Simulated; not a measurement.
# Si_i (8-fold void) (0) in a 72-atom cell of SiO2 (P3_221), part 2 of 2

Aim: the structure, spin and electronic states of Si_i (8-fold void) in SiO2 (P3_221) with charge 0. The model is a cell of 72 host atoms with 1 Si put in.

Plane-wave PAW DFT, PBEsol; relaxation and single points of a defect supercell.

So far: The starting structure; Geometry, PBEsol.

### 3. Single point on the relaxed structure

Level of this step: plane-wave PAW DFT, PBEsol; single point of a neutral defect supercell on the structure relaxed with PBEsol.

Defect states can disperse in a cell of this size, so the energy is taken again at a 2×2×2 shifted mesh, on the relaxed structure. This run also reports how far each state near the gap is spread.

The sampling is now a 2×2×2 shifted mesh.

Contents of q0.point/input.yaml:

```yaml
crystal:
  checkpoint: "../q0.relax.run"
  host: checkpoint
basis:
  ecutwfc: 420
  xc_grid: 2
hamiltonian:
  xc: pbesol
kpoints:
  mp_grid: { grid: [2, 2, 2], shift: [0.5, 0.5, 0.5] }
scf:
  occupations: { method: fermi_dirac, width: 0.01 }
  max_iter: 100
output:
  forces: true
  eigenvalues: true
  charged_corrections:
    epsilon: [2.49, 2.49, 2.52]
    static_epsilon: [4.62, 4.62, 4.85]
    defect_position: [1.0, 0.173757, 0.416667]
  eigenstates: { localisation: true }
  populations: true
  band_densities: [{ bands: [v1, v1] }, { bands: [c1, c1] }]
  write_density: true
  write_potential: true
  volumetric_format: npy
  elf: true
checkpoint:
  read: "../q0.relax.run"
  write: "../q0.point.run"
  compress: false
  write_wavefunctions: false
  write_every: 100000
```

Run with:

```bash
$ dft run input.yaml --threads 8 --pin off --max-ram 22609MiB --backend cpu --events-out ev --progress --plain --runs-dir out
```

Numbers of over 12 decimals in the logs are rounded to 6 here.

Log:

```text
[...]
crystal.checkpoint: the structure is that of <dir>, a `relax` run, at its step 11: its result, under pbesol at a charge of 0 e; 73 atoms read, 0 with a starting moment; crystal.structure_sha256 for this input is
[...]
Crystal: 73 atoms, lattice volume = 922.944 Å³
Basis set: ecut = 420 eV, 18049 PW (Γ), exchange–correlation on 144×144×150 points (8 copies of the dense FFT grid, shifted against one another)
Bands: 267, of which v1, the nominal top of the filled ones, is band 194 counted from 1 (193 counted from 0)
Symmetry: 1 space group operations
[...]
k-points: 4 of 8 (time reversal used)
[...]
Stability of the state it starts from, as read at its close in the unpolarized treatment: not read negative (Ritz values of 1 − χ₀K, real part plus size of imaginary part, from 1.0 to 1.2, by its mixing steps under no symmetry)
[...]
iter 1 solved again at ethr=3.79e-7 eV; its pass at ethr=3.10e-3 eV (dr2=1.47e-3 eV) is discarded
[...]
SCF iter   5: F=-42534.651727 eV  HF=-42534.651727 eV  |F-HF|=2.98e-8  |Δ(HF+E_count)|=   1.91e-7  Δρ=3.32e-6  dr2=8.24e-8  ethr=2.58e-11  ⟨swp⟩=12.8  Hψ=7603  notcnv=0
SCF 1 converged in 5 iterations: F = -42534.651727 eV  dr2 = 8.24e-8
[...]
SCF converged after 5 iterations
Free energy (F): -42534.651727 eV
[...]
Internal energy: -42534.651727 eV  (E = F + TS)
E sigma→0 (E₀):  -42534.651727 eV
Fermi energy:    6.811438 eV
[...]
--- Forces (eV/Å), atoms counted from 1 ---
  atom   1  Si    -0.00599065    -0.00833070     0.01153888
  atom   2  Si    -0.00499705     0.00001190    -0.00080666
  [... 1 atom left out ...]
  atom   4  O     -0.01265149     0.00873363     0.01547847
  [... 2 atoms left out ...]
  atom   7  O      0.00996402    -0.00999179     0.00161683
  [... 2 atoms left out ...]
  atom  10  Si    -0.00444408    -0.00107744    -0.00881555
  atom  11  Si    -0.00450443     0.00488715     0.00319872
  [... 3 atoms left out ...]
  atom  15  O      0.01612113     0.00076938    -0.00392354
  [... 23 atoms left out ...]
  atom  39  Si    -0.01874556     0.01126424    -0.00705712
  [... 5 atoms left out ...]
  atom  45  O      0.00393491    -0.00004841    -0.02027573
  [... 7 atoms left out ...]
  atom  53  O      0.00780889     0.01432997    -0.00217370
  [... 5 atoms left out ...]
  atom  59  O      0.01130223    -0.02442148     0.01222975
  [... 13 atoms left out ...]
  atom  73  Si    -0.00890760     0.00699052    -0.00223428
  max |Σ_I F_I| component: 1.04e-4 eV/Å
--- Band table (eV) ---
[...]
[... further k-points left out ...]
--- Löwdin populations: 73 sites ---
  site symbol       q [e]
     0     Si      2.2662
     1     Si      2.2327
  [... 1 atom left out ...]
     3      O      6.6940
  [... 2 atoms left out ...]
     6      O      6.7794
  [... 2 atoms left out ...]
     9     Si      2.2666
    10     Si      2.4827
  [... 3 atoms left out ...]
    14      O      6.7546
  [... 23 atoms left out ...]
    38     Si      2.4810
  [... 5 atoms left out ...]
    44      O      6.7546
  [... 7 atoms left out ...]
    52      O      6.6942
  [... 5 atoms left out ...]
    58      O      6.7795
  [... 13 atoms left out ...]
    72     Si      3.5549
  spilling = 0.013776 (of n_electrons = 388.000000)
--- Band densities, each state counted as filled ---
  window                                       electrons  max residual (eV)  cut levels
  bands: [v1, v1]                               2.000000             3.1e-9           0
  bands: [c1, c1]                               2.000000             2.7e-4           0
```

Run time: 61 s. Hardware: 8 threads of Arm Neoverse V2, shared host; peak memory 4.4 GiB.

Under PBEsol at a 2×2×2 shifted mesh the largest force component on this structure is 0.02 eV/Å.

States next to the filling edge at the first k-point, on the run's own zero (eigenstates.tsv). The participation number counts the atoms that a state is spread over, of 73; bands count from 0.

```tsv
spin	band	energy (eV)	occupation	participation	largest share on	share
both	188	2.505	2.00	19.6	O58	0.14
both	189	2.555	2.00	24.4	O17	0.11
both	190	2.692	2.00	9.7	O17	0.23
both	191	2.748	2.00	9.4	O58	0.23
both	192	3.611	2.00	7.1	Si73	0.30
both	193	5.444	2.00	6.2	Si73	0.35
both	194	8.195	0.00	5.9	Si73	0.38
both	195	8.798	0.00	9.1	Si73	0.29
both	196	9.190	0.00	67.5	Si73	0.03
both	197	9.804	0.00	56.8	O63	0.03
both	198	9.910	0.00	49.1	Si73	0.04
```

Under PBEsol at the first k-point of a 2×2×2 shifted mesh, the highest filled state is spread over 6 of 73 atoms, and the lowest empty one, 2.75 eV above it, is spread over 6 of 73 atoms.

Valence electrons by atom (Löwdin), nearest atoms first, with the excess over far atoms of the same element, which can also hold differences between inequivalent host sites (the log counts sites from 0):

```tsv
atom	distance from the centre (Å)	electrons	excess
Si73	0.26	3.555	1.317
O53	2.10	6.694	-0.079
O4	2.10	6.694	-0.079
Si39	2.34	2.481	0.243
Si11	2.35	2.483	0.245
O59	2.49	6.779	0.007
O7	2.50	6.779	0.007
O45	2.78	6.755	-0.018
```

Smooth density of the highest filled band in the ab plane at fractional z = 0.417, through the centre, with atoms of O and Si within 0.45 Å of it.

Ten steps, logarithmic in the rise over the least value, from '0' (0.00 Å⁻³) to '9' (0.21 Å⁻³), each cell a mean:
```
0000000012100011100003663000
0000000122000000000027974100
0000000011000000000024541000
0000000010000000001244100000
0000000000000000012343100000
0000000000000000012321000000
0000000000000000011100000000
0000000000000000000010000000
0000000000001100001220000000
0000000000122210001110000000
0000000001344310000100000000
0000000002675310000000000000
0000000356985200000000000000
0012212798752100000000000000
0134432685110000000000100000
0367753231000000000000000110
2689875200000000000000001332
4799985200000000000000014565
5799863210000000011022036886
5787546511100001233365268996
3554388442100012468895489996
0221574442100013699973689974
0002322331000024674424677641
0000001110000013320002333210
```
Columns run along a (9.9 Å), rows up along b (9.9 Å). Atoms in or near the plane, at fractional coordinates: O at (0.33, 0.44), O at (0.23, 0.13), O at (0.30, 0.91), O at (0.20, 0.62), O at (0.80, 0.42), O at (0.67, 0.11), O at (0.78, 0.90), O at (0.70, 0.61), Si at (0.00, 0.20).

Smooth density of the lowest empty band in the ab plane at fractional z = 0.417, through the centre, with atoms of O and Si within 0.45 Å of it.

Values in Å⁻³, 13 rows by 16 columns, each cell a mean:
```
0.00 0.00 0.00 0.00 0.00 0.00 0.00 0.00 0.00 0.00 0.00 0.00 0.01 0.02 0.00 0.01
0.00 0.00 0.00 0.00 0.00 0.00 0.00 0.00 0.00 0.00 0.00 0.01 0.01 0.01 0.00 0.00
0.00 0.00 0.00 0.00 0.00 0.00 0.00 0.00 0.00 0.00 0.00 0.00 0.00 0.00 0.00 0.00
0.00 0.00 0.00 0.00 0.00 0.00 0.00 0.00 0.00 0.00 0.00 0.00 0.00 0.00 0.00 0.00
0.00 0.00 0.00 0.01 0.00 0.00 0.00 0.00 0.00 0.00 0.00 0.00 0.00 0.00 0.00 0.00
0.00 0.00 0.01 0.02 0.00 0.00 0.00 0.00 0.00 0.00 0.00 0.00 0.00 0.00 0.00 0.00
0.00 0.00 0.01 0.01 0.01 0.02 0.02 0.01 0.00 0.00 0.00 0.00 0.00 0.00 0.00 0.00
0.02 0.04 0.04 0.01 0.06 0.05 0.01 0.00 0.00 0.00 0.00 0.00 0.01 0.02 0.00 0.01
0.14 0.13 0.06 0.01 0.00 0.00 0.00 0.00 0.00 0.00 0.00 0.00 0.01 0.01 0.03 0.07
0.15 0.07 0.01 0.00 0.00 0.00 0.00 0.00 0.00 0.00 0.00 0.00 0.00 0.03 0.10 0.19
0.06 0.04 0.01 0.01 0.00 0.00 0.00 0.00 0.00 0.00 0.00 0.03 0.01 0.04 0.08 0.05
0.14 0.04 0.01 0.03 0.01 0.00 0.00 0.00 0.00 0.01 0.03 0.07 0.00 0.01 0.02 0.12
0.03 0.01 0.00 0.00 0.00 0.00 0.00 0.00 0.00 0.01 0.00 0.00 0.00 0.00 0.03 0.06
```
Columns run along a (9.9 Å), rows up along b (9.9 Å). Atoms in or near the plane, at fractional coordinates: O at (0.33, 0.44), O at (0.23, 0.13), O at (0.30, 0.91), O at (0.20, 0.62), O at (0.80, 0.42), O at (0.67, 0.11), O at (0.78, 0.90), O at (0.70, 0.61), Si at (0.00, 0.20).

Valence density in the ab plane at fractional z = 0.417, through the centre, with atoms of O and Si within 0.45 Å of it. It is the smooth field of the valence electrons, not physical close to the nuclei.

Values in e/Å³, 13 rows by 16 columns, each cell a mean:
```
0.0 0.0 0.1 0.4 2.6 3.6 0.6 0.1 0.0 0.1 0.2 0.7 2.8 1.9 0.2 0.0
0.0 0.0 0.1 0.9 3.7 2.1 0.2 0.0 0.0 0.0 0.2 1.8 4.0 1.2 0.1 0.0
0.0 0.0 0.1 0.4 0.6 0.2 0.1 0.0 0.0 0.0 0.2 0.6 0.6 0.2 0.1 0.0
0.0 0.0 0.1 0.6 0.7 0.2 0.0 0.0 0.0 0.0 0.1 0.6 0.6 0.2 0.0 0.0
0.0 0.1 1.4 4.4 1.7 0.2 0.0 0.0 0.0 0.1 1.4 4.3 1.8 0.2 0.0 0.0
0.0 0.3 2.2 2.8 0.6 0.3 0.3 0.1 0.0 0.3 2.3 2.9 0.6 0.2 0.1 0.0
0.0 0.1 0.3 0.3 0.9 3.2 2.0 0.2 0.0 0.1 0.3 0.4 0.9 1.7 0.5 0.1
0.0 0.1 0.1 0.4 2.5 4.7 1.1 0.1 0.0 0.0 0.1 0.8 4.3 3.9 0.5 0.0
0.1 0.2 0.2 0.3 0.7 0.5 0.1 0.0 0.0 0.0 0.1 0.6 1.6 0.6 0.1 0.1
0.2 0.5 0.4 0.3 0.4 0.2 0.1 0.0 0.0 0.0 0.1 0.3 0.3 0.2 0.1 0.2
0.2 0.4 0.4 2.0 2.3 0.4 0.1 0.0 0.0 0.1 1.0 2.0 0.6 0.2 0.4 0.3
0.2 0.2 1.1 4.2 2.0 0.2 0.0 0.0 0.1 0.8 5.0 3.6 0.5 0.3 0.5 0.4
0.0 0.1 0.5 0.7 0.4 0.4 0.2 0.1 0.1 0.7 1.5 0.6 0.4 0.4 0.2 0.1
```
Columns run along a (9.9 Å), rows up along b (9.9 Å). Atoms in or near the plane, at fractional coordinates: O at (0.33, 0.44), O at (0.23, 0.13), O at (0.30, 0.91), O at (0.20, 0.62), O at (0.80, 0.42), O at (0.67, 0.11), O at (0.78, 0.90), O at (0.70, 0.61), Si at (0.00, 0.20).

### 4. Results

```json
{
  "charge": "0",
  "total moment": "none, the run has no spin polarisation",
  "energy gained in the first finished relaxation of this state as set up": "6.48 eV, from the start as set up",
  "largest displacement from the places given at the start": "0.44 Å",
  "neighbours of Si73": "O 1.94, O 1.94, Si 2.40, Si 2.40, O 2.67, O 2.67 Å",
  "highest filled state at the first k-point": "spread over 6 of 73 atoms",
  "lowest empty state at the first k-point": "2.75 eV above it, spread over 6 of 73 atoms"
}
```

**Reading.** At charge 0 the cell relaxes by 6.48 eV from its start (a figure that depends in part on that start) in its first finished relaxation; after the last one (PBEsol) atoms stand up to 0.44 Å from the places given at the start; at the first k-point the highest filled state is spread over 6 of 73 atoms and the lowest empty one lies 2.75 eV above it. The energy fell by 6.484 eV from the randomly displaced start; against the sites as typed, O15 ends farthest off, by 0.44 Å, once the mean shift is taken out. Keep in mind: PBEsol makes the gap too small and tends to spread out bound carriers.

[Logs are printed without paths, hosts, clocks, repeated set-up lines and the standing remarks that a program may print on its own settings, such as how far it seeks lower states.]

[Hosts, paths, dates, database ids (printed as entryN), source tags and the programs' standing remarks are cut or masked in the printed files.]

[A defect's name tells the site on which it was built; relaxed atoms can leave that site.]

[For some hosts the program warned that the k-mesh of the response run may be too coarse for force constants and the static dielectric constant; such warnings are not shown here.]
